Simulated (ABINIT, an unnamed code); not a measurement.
## ZnS (F-43m): elastic constants by linear response

How stiff is ZnS (F-43m), and how do its ions respond?

Main program and level: ABINIT 10.8.3; DFT LDA, scalar-relativistic, plane waves, PseudoDojo norm-conserving pseudopotentials.

The database entry behind the starting cell differs from later determinations by our own check (about 0.1 % short), so it need not match the best structure at ambient conditions.

### Step 1. The structure

Symmetry: F-43m, No. 216, cubic system. Conventional cell: a = 5.404 Å, b = 5.404 Å, c = 5.404 Å, α = 90.00°, β = 90.00°, γ = 90.00°. Nearest to Zn lie 4 S at 2.34 Å. S has 4 Zn at 2.34 Å nearest. Farther neighbours and most contacts between anions are not listed.

### Step 2. A probe with smearing

A first run with smearing and empty bands tells whether the crystal has a gap, which decides between fixed occupations and smearing later on.

File probe.abi:

```
# ground state
tolvrs 1.0d-08
prtden 1
prtwf 1

# basis, mesh and filling
ecut 51.0
ecutsm 3.0
ngkpt 6 6 6
nshiftk 1
shiftk 0.0 0.0 0.0
istwfk *1
occopt 7
tsmear 0.005
nband 20
nstep 100
diemac 9.0
prtebands 0
prtgsr 0
useylm 1

# cell and atoms
acell 3*1.0 Angstrom
rprim 
    -2.702 0.0 2.702
    0.0 2.702 2.702
    -2.702 2.702 0.0
ntypat 2
znucl 30 16
natom 2
typat 1 2
xred 
    0.25 0.25 0.25
    0.0 0.0 0.0
pp_dirpath "./pseudo"
pseudos "Zn.upf, S.upf"
```

On the command line:

```bash
$ OMP_NUM_THREADS=1 mpirun -n 8 abinit probe.abi > probe.log
```

Numbers of over 12 decimals in the logs are rounded to 6 here.

probe.abo, the main output file:

```text
[banners, grids, parts of the stress and lines that vanish by symmetry left out]
- input  file    -> probe.abi
- output file    -> probe.abo
- root for input  files -> probei
[...]
Symmetries : space group F-4 3 m (#216); Bravais cF (face-center cubic)
[...]
mpw =        4663          nfft =      110592          nkpt =          16
[...]
== DATASET  1 ==================================================================
[...]
cutoff_energies: {ecut:  51.0, pawecutdg:  -1.0, }
[...]
ETOT  1  -219.30100082157    -2.193E+02 3.324E-01 7.364E+02
 ETOT  2  -219.94956040617    -6.486E-01 5.924E-02 8.757E+02
 ETOT  3  -220.03713469382    -8.757E-02 4.072E-02 2.993E+01
 ETOT  4  -220.03851090328    -1.376E-03 1.390E-03 1.035E+01
 ETOT  5  -220.03930952793    -7.986E-04 4.572E-04 1.097E+00
 ETOT  6  -220.03942581497    -1.163E-04 3.121E-04 4.163E-03
 ETOT  7  -220.03942610087    -2.859E-07 1.258E-04 4.110E-05
 ETOT  8  -220.03942610394    -3.069E-09 9.138E-05 1.909E-06
 ETOT  9  -220.03942610411    -1.754E-10 3.881E-05 6.331E-10
 At SCF step    9       vres2   =  6.33E-10 < tolvrs=  1.00E-08 =>converged.
[...]
sigma(1 1)=  1.56090190E-04  sigma(3 2)=  0.00000000E+00
  sigma(2 2)=  1.56090190E-04  sigma(3 1)=  0.00000000E+00
  sigma(3 3)=  1.56090190E-04  sigma(2 1)=  0.00000000E+00
[...]
convergence: {deltae: -1.754E-10, res2:  6.331E-10, residm:  3.881E-05, diffor: null, }
etotal    :  -2.20039426E+02
[...]
sigma(1 1)=  1.56090190E-04  sigma(3 2)=  0.00000000E+00
  sigma(2 2)=  1.56090190E-04  sigma(3 1)=  0.00000000E+00
  sigma(3 3)=  1.56090190E-04  sigma(2 1)=  0.00000000E+00
[...]
- sigma(1 1)=  4.59233193E+00  sigma(3 2)=  0.00000000E+00
- sigma(2 2)=  4.59233193E+00  sigma(3 1)=  0.00000000E+00
- sigma(3 3)=  4.59233193E+00  sigma(2 1)=  0.00000000E+00
[...]
fcart      2.0599418373E-31 -2.0599418373E-31  6.1798255119E-31
           strten      1.5609018952E-04  1.5609018952E-04  1.5609018952E-04
================================================================================

[key lines of the parts left out:]
pressure_GPa:  -4.5923E+00
```

Wall time 15 s (8 MPI ranks of Intel Xeon Platinum 8375C at 2.90GHz (Ice Lake), shared host).

Numbers from this step:

| Quantity | Value |
| --- | --- |
| volume per atom | 19.73 Å³ |
| pressure | -4.592 GPa |
| gap on the k-mesh | 1.857 eV |

A gap of 1.9 eV opens on this mesh, so the crystal is taken as an insulator.

### Step 3. Relaxing the cell and atoms

The harmonic expansion needs vanishing forces, and a free crystal bears no stress, so cell and atoms are brought to rest. Stress is more sensitive to the basis than forces are: the last 3 Ha under the cutoff are smoothed with ecutsm.

File relax.abi:

```
# relaxation
ionmov 2
optcell 2
dilatmx 1.08
ntime 40
tolmxf 1.0d-05
tolvrs 1.0d-14
prtwf 0
prtden 0
chksymtnons 0

# basis, mesh and filling
ecut 51.0
ecutsm 3.0
ngkpt 10 10 10
nshiftk 1
shiftk 0.0 0.0 0.0
istwfk *1
occopt 1
nband 13
nstep 100
diemac 9.0
prtebands 0
prtgsr 0
useylm 1

# cell and atoms
acell 3*1.0 Angstrom
rprim 
    -2.702 0.0 2.702
    0.0 2.702 2.702
    -2.702 2.702 0.0
ntypat 2
znucl 30 16
natom 2
typat 1 2
xred 
    0.25 0.25 0.25
    0.0 0.0 0.0
pp_dirpath "./pseudo"
pseudos "Zn.upf, S.upf"
```

On the command line:

```bash
$ OMP_NUM_THREADS=1 mpirun -n 8 abinit relax.abi > relax.log
```

relax.abo, the main output file:

```text
[banners, grids, parts of the stress and lines that vanish by symmetry left out]
- input  file    -> relax.abi
- output file    -> relax.abo
- root for input  files -> relaxi
[...]
Symmetries : space group F-4 3 m (#216); Bravais cF (face-center cubic)
[...]
mpw =        5874          nfft =      157464          nkpt =          47
[...]
== DATASET  1 ==================================================================
[...]
cutoff_energies: {ecut:  51.0, pawecutdg:  -1.0, }
[...]
ETOT  1  -211.25171698270    -2.113E+02 3.244E-01 5.458E+04
 ETOT  2  -212.09788103532    -8.462E-01 2.921E-01 1.162E+05
 ETOT  3  -218.98467773289    -6.887E+00 8.245E-02 1.569E+04
 ETOT  4  -219.57657161027    -5.919E-01 5.746E-03 7.421E+03
 ETOT  5  -219.80802521679    -2.315E-01 2.998E-03 3.529E+03
[...]
At SCF step   21       vres2   =  4.84E-17 < tolvrs=  1.00E-14 =>converged.
[...]
sigma(1 1)=  1.56729429E-04  sigma(3 2)=  0.00000000E+00
  sigma(2 2)=  1.56729429E-04  sigma(3 1)=  0.00000000E+00
  sigma(3 3)=  1.56729429E-04  sigma(2 1)=  0.00000000E+00
[...]
convergence: {deltae: -1.035E-11, res2:  4.841E-17, residm:  4.041E-17, diffor: null, }
etotal    :  -2.20039566E+02
[...]
ETOT  1  -220.01124827401    -2.200E+02 3.202E-01 4.517E+02
[...]
At SCF step   14       vres2   =  2.51E-17 < tolvrs=  1.00E-14 =>converged.
[...]
sigma(1 1)=  1.24287746E-04  sigma(3 2)=  0.00000000E+00
  sigma(2 2)=  1.24287746E-04  sigma(3 1)=  0.00000000E+00
  sigma(3 3)=  1.24287746E-04  sigma(2 1)=  0.00000000E+00
[...]
convergence: {deltae: -1.023E-12, res2:  2.512E-17, residm:  8.237E-18, diffor: null, }
etotal    :  -2.20040092E+02
[...]
ETOT  1  -219.74289744921    -2.197E+02 1.900E+01 5.191E+03
[...]
At SCF step   14       vres2   =  2.55E-15 < tolvrs=  1.00E-14 =>converged.
[...]
sigma(1 1)= -1.28958716E-05  sigma(3 2)=  0.00000000E+00
  sigma(2 2)= -1.28958716E-05  sigma(3 1)=  0.00000000E+00
  sigma(3 3)= -1.28958716E-05  sigma(2 1)=  0.00000000E+00
[...]
convergence: {deltae:  3.280E-11, res2:  2.553E-15, residm:  4.922E-18, diffor: null, }
etotal    :  -2.20040865E+02
[...]
ETOT  1  -220.03710168101    -2.200E+02 1.134E-06 5.603E+01
[...]
At SCF step   13       vres2   =  1.93E-16 < tolvrs=  1.00E-14 =>converged.
[...]
sigma(1 1)=  8.62721181E-07  sigma(3 2)=  0.00000000E+00
  sigma(2 2)=  8.62721181E-07  sigma(3 1)=  0.00000000E+00
  sigma(3 3)=  8.62721181E-07  sigma(2 1)=  0.00000000E+00
[...]
convergence: {deltae: -1.540E-11, res2:  1.927E-16, residm:  1.241E-18, diffor: null, }
etotal    :  -2.20040872E+02
[...]
ETOT  1  -220.04085770611    -2.200E+02 2.141E-08 2.129E-01
[...]
ETOT 10  -220.04087172315     5.048E-11 7.672E-17 1.675E-13
 ETOT 11  -220.04087172313     2.368E-11 2.457E-18 2.715E-15
 At SCF step   11       vres2   =  2.71E-15 < tolvrs=  1.00E-14 =>converged.
[...]
sigma(1 1)=  5.22616761E-09  sigma(3 2)=  0.00000000E+00
  sigma(2 2)=  5.22616761E-09  sigma(3 1)=  0.00000000E+00
  sigma(3 3)=  5.22616761E-09  sigma(2 1)=  0.00000000E+00
[...]
convergence: {deltae:  2.368E-11, res2:  2.715E-15, residm:  2.457E-18, diffor: null, }
etotal    :  -2.20040872E+02
[...]
At Broyd/MD step   5, gradients are converged :
[...]
sigma(1 1)=  5.22616761E-09  sigma(3 2)=  0.00000000E+00
  sigma(2 2)=  5.22616761E-09  sigma(3 1)=  0.00000000E+00
  sigma(3 3)=  5.22616761E-09  sigma(2 1)=  0.00000000E+00
[...]
- sigma(1 1)=  1.53759160E-04  sigma(3 2)=  0.00000000E+00
- sigma(2 2)=  1.53759159E-04  sigma(3 1)=  0.00000000E+00
- sigma(3 3)=  1.53759160E-04  sigma(2 1)=  0.00000000E+00
[...]
fcart     -2.1022792729E-31  2.1022792729E-31 -6.3068378186E-31
           strten      5.2261676080E-09  5.2261676063E-09  5.2261676080E-09
================================================================================

[key lines of the parts left out:]
pressure_GPa:  -1.5376E-04
Total energy (etotal) [Ha]= -2.20040871723126E+02
```

It took 3.1 min on 8 MPI ranks.

The steps of the relaxation:

```tsv
step	energy less that of the first step (eV)	largest force (eV/Å)	volume (Å³)
1	0.0000	0.0000	39.45
2	-0.0143	0.0000	38.90
3	-0.0354	0.0000	36.96
4	-0.0355	0.0000	37.13
5	-0.0355	0.0000	37.12
```

```tsv
conventional cell, symmetrised	before	after	change
a (Å)	5.404	5.295	-2.0 %
b (Å)	5.404	5.295	-2.0 %
c (Å)	5.404	5.295	-2.0 %
volume (Å³/atom)	19.73	18.56	-5.9 %
```

Final coordinates:

```
Zn S
1.0
    -2.64758    0.00000    2.64758
     0.00000    2.64758    2.64758
    -2.64758    2.64758    0.00000
Zn S
1 1
Direct
  0.25000 0.25000 0.25000
  0.00000 0.00000 0.00000
```

Numbers from this step:

| Item | Value |
| --- | --- |
| volume per atom | 18.56 Å³ |
| pressure | -1.54e-4 GPa |

The volume changes by -5.9 % in this run and stands -5.9 % from the first cell.

### Step 4. Ground state

First-order wavefunctions inherit every error of the ground state, hence the very tight tolvrs. The mesh is shifted off Γ, since shifted meshes converge sums over the zone faster. ecutsm smooths the kinetic energy at the cutoff, which the strain response needs since the basis changes with the cell.

File gs.abi:

```
# ground state
tolvrs 1.0d-16
prtden 1
prtwf 1

# basis, mesh and filling
ecut 51.0
ecutsm 3.0
ngkpt 8 8 8
nshiftk 4
shiftk 
    0.5 0.5 0.5
    0.5 0.0 0.0
    0.0 0.5 0.0
    0.0 0.0 0.5
istwfk *1
occopt 1
nband 13
nstep 100
diemac 9.0
prtebands 0
prtgsr 0
useylm 1

# cell and atoms
acell 3*1.0 Angstrom
rprim 
    -2.647584895 0.0 2.647584895
    0.0 2.647584895 2.647584895
    -2.647584895 2.647584895 0.0
ntypat 2
znucl 30 16
natom 2
typat 1 2
xred 
    0.25 0.25 0.25
    0.0 0.0 0.0
pp_dirpath "./pseudo"
pseudos "Zn.upf, S.upf"
```

On the command line:

```bash
$ OMP_NUM_THREADS=1 mpirun -n 8 abinit gs.abi > gs.log
```

gs.abo, the main output file:

```text
[banners, grids, parts of the stress and lines that vanish by symmetry left out]
- input  file    -> gs.abi
- output file    -> gs.abo
- root for input  files -> gsi
[...]
Symmetries : space group F-4 3 m (#216); Bravais cF (face-center cubic)
[...]
mpw =        4384          nfft =      110592          nkpt =          60
[...]
== DATASET  1 ==================================================================
[...]
cutoff_energies: {ecut:  51.0, pawecutdg:  -1.0, }
[...]
ETOT  1  -212.11984219617    -2.121E+02 3.565E-01 3.473E+04
 ETOT  2  -213.25980286877    -1.140E+00 2.196E-01 7.272E+04
 ETOT  3  -219.12518736280    -5.865E+00 6.779E-02 1.007E+04
 ETOT  4  -219.62195760573    -4.968E-01 3.173E-03 4.857E+03
 ETOT  5  -219.84091192170    -2.190E-01 1.081E-03 2.203E+03
[...]
ETOT 21  -220.04087347673     9.948E-13 3.264E-18 1.183E-15
 ETOT 22  -220.04087347675    -1.654E-11 5.581E-19 9.541E-18
 At SCF step   22       vres2   =  9.54E-18 < tolvrs=  1.00E-16 =>converged.
[...]
sigma(1 1)=  3.77445778E-09  sigma(3 2)=  0.00000000E+00
  sigma(2 2)=  3.77445779E-09  sigma(3 1)=  0.00000000E+00
  sigma(3 3)=  3.77445778E-09  sigma(2 1)=  0.00000000E+00
[...]
convergence: {deltae: -1.654E-11, res2:  9.541E-18, residm:  5.581E-19, diffor: null, }
etotal    :  -2.20040873E+02
[...]
sigma(1 1)=  3.77445778E-09  sigma(3 2)=  0.00000000E+00
  sigma(2 2)=  3.77445779E-09  sigma(3 1)=  0.00000000E+00
  sigma(3 3)=  3.77445778E-09  sigma(2 1)=  0.00000000E+00
[...]
- sigma(1 1)=  1.11048382E-04  sigma(3 2)=  0.00000000E+00
- sigma(2 2)=  1.11048382E-04  sigma(3 1)=  0.00000000E+00
- sigma(3 3)=  1.11048382E-04  sigma(2 1)=  0.00000000E+00
[...]
fcart     -1.0511396358E-31  5.2556981789E-31 -3.1534189073E-31
           strten      3.7744577828E-09  3.7744577863E-09  3.7744577810E-09
================================================================================

[key lines of the parts left out:]
pressure_GPa:  -1.1105E-04
```

The job ended after 53 s (8 MPI ranks; 7 min of CPU time).

Numbers from this step:

- pressure: -1.11e-4 GPa

The cell stands at -1.1e-4 GPa, close enough for phonons.

### Step 5. Empty bands

Empty bands on the ground state's density check that the gap assumed so far is there in this cell.

File gap.abi:

```
# empty bands on the ground state's density
iscf -2
getden_filepath "gso_DEN"
tolwfr 1.0d-12
nbdbuf 2
prtwf 0

# basis, mesh and filling
ecut 51.0
ecutsm 3.0
ngkpt 12 12 12
nshiftk 1
shiftk 0.0 0.0 0.0
istwfk *1
occopt 1
nband 17
nstep 100
diemac 9.0
prtebands 0
prtgsr 0
useylm 1

# cell and atoms
acell 3*1.0 Angstrom
rprim 
    -2.647584895 0.0 2.647584895
    0.0 2.647584895 2.647584895
    -2.647584895 2.647584895 0.0
ntypat 2
znucl 30 16
natom 2
typat 1 2
xred 
    0.25 0.25 0.25
    0.0 0.0 0.0
pp_dirpath "./pseudo"
pseudos "Zn.upf, S.upf"
```

On the command line:

```bash
$ OMP_NUM_THREADS=1 mpirun -n 8 abinit gap.abi > gap.log
```

gap.abo, the main output file:

```text
[banners, grids, parts of the stress and lines that vanish by symmetry left out]
- input  file    -> gap.abi
- output file    -> gap.abo
- root for input  files -> gapi
[...]
Symmetries : space group F-4 3 m (#216); Bravais cF (face-center cubic)
[...]
mpw =        4385          nfft =      110592          nkpt =          72
[...]
== DATASET  1 ==================================================================
[...]
cutoff_energies: {ecut:  51.0, pawecutdg:  -1.0, }
[...]
-outvars: echo values of variables after computation
            acell      1.8897261259E+00  1.8897261259E+00  1.8897261259E+00 Bohr
================================================================================
```

Elapsed: 23 s, on 8 MPI ranks.

Numbers from this step:

```yaml
gap_on_the_k_mesh: 2.129 eV
```

In this cell the gap on the mesh is 2.1 eV, direct, so fixed occupations hold.

(Part 1 of 3 ends here.)

[Host names and launcher messages were left out of these logs when they were recorded.]

[Logs are printed without paths, hosts, clocks, repeated set-up lines and the standing remarks that a program may print on its own settings, such as how far it seeks lower states.]

[Hosts, paths, dates, database ids (printed as entryN), source tags and the programs' standing remarks are cut or masked in the printed files.]
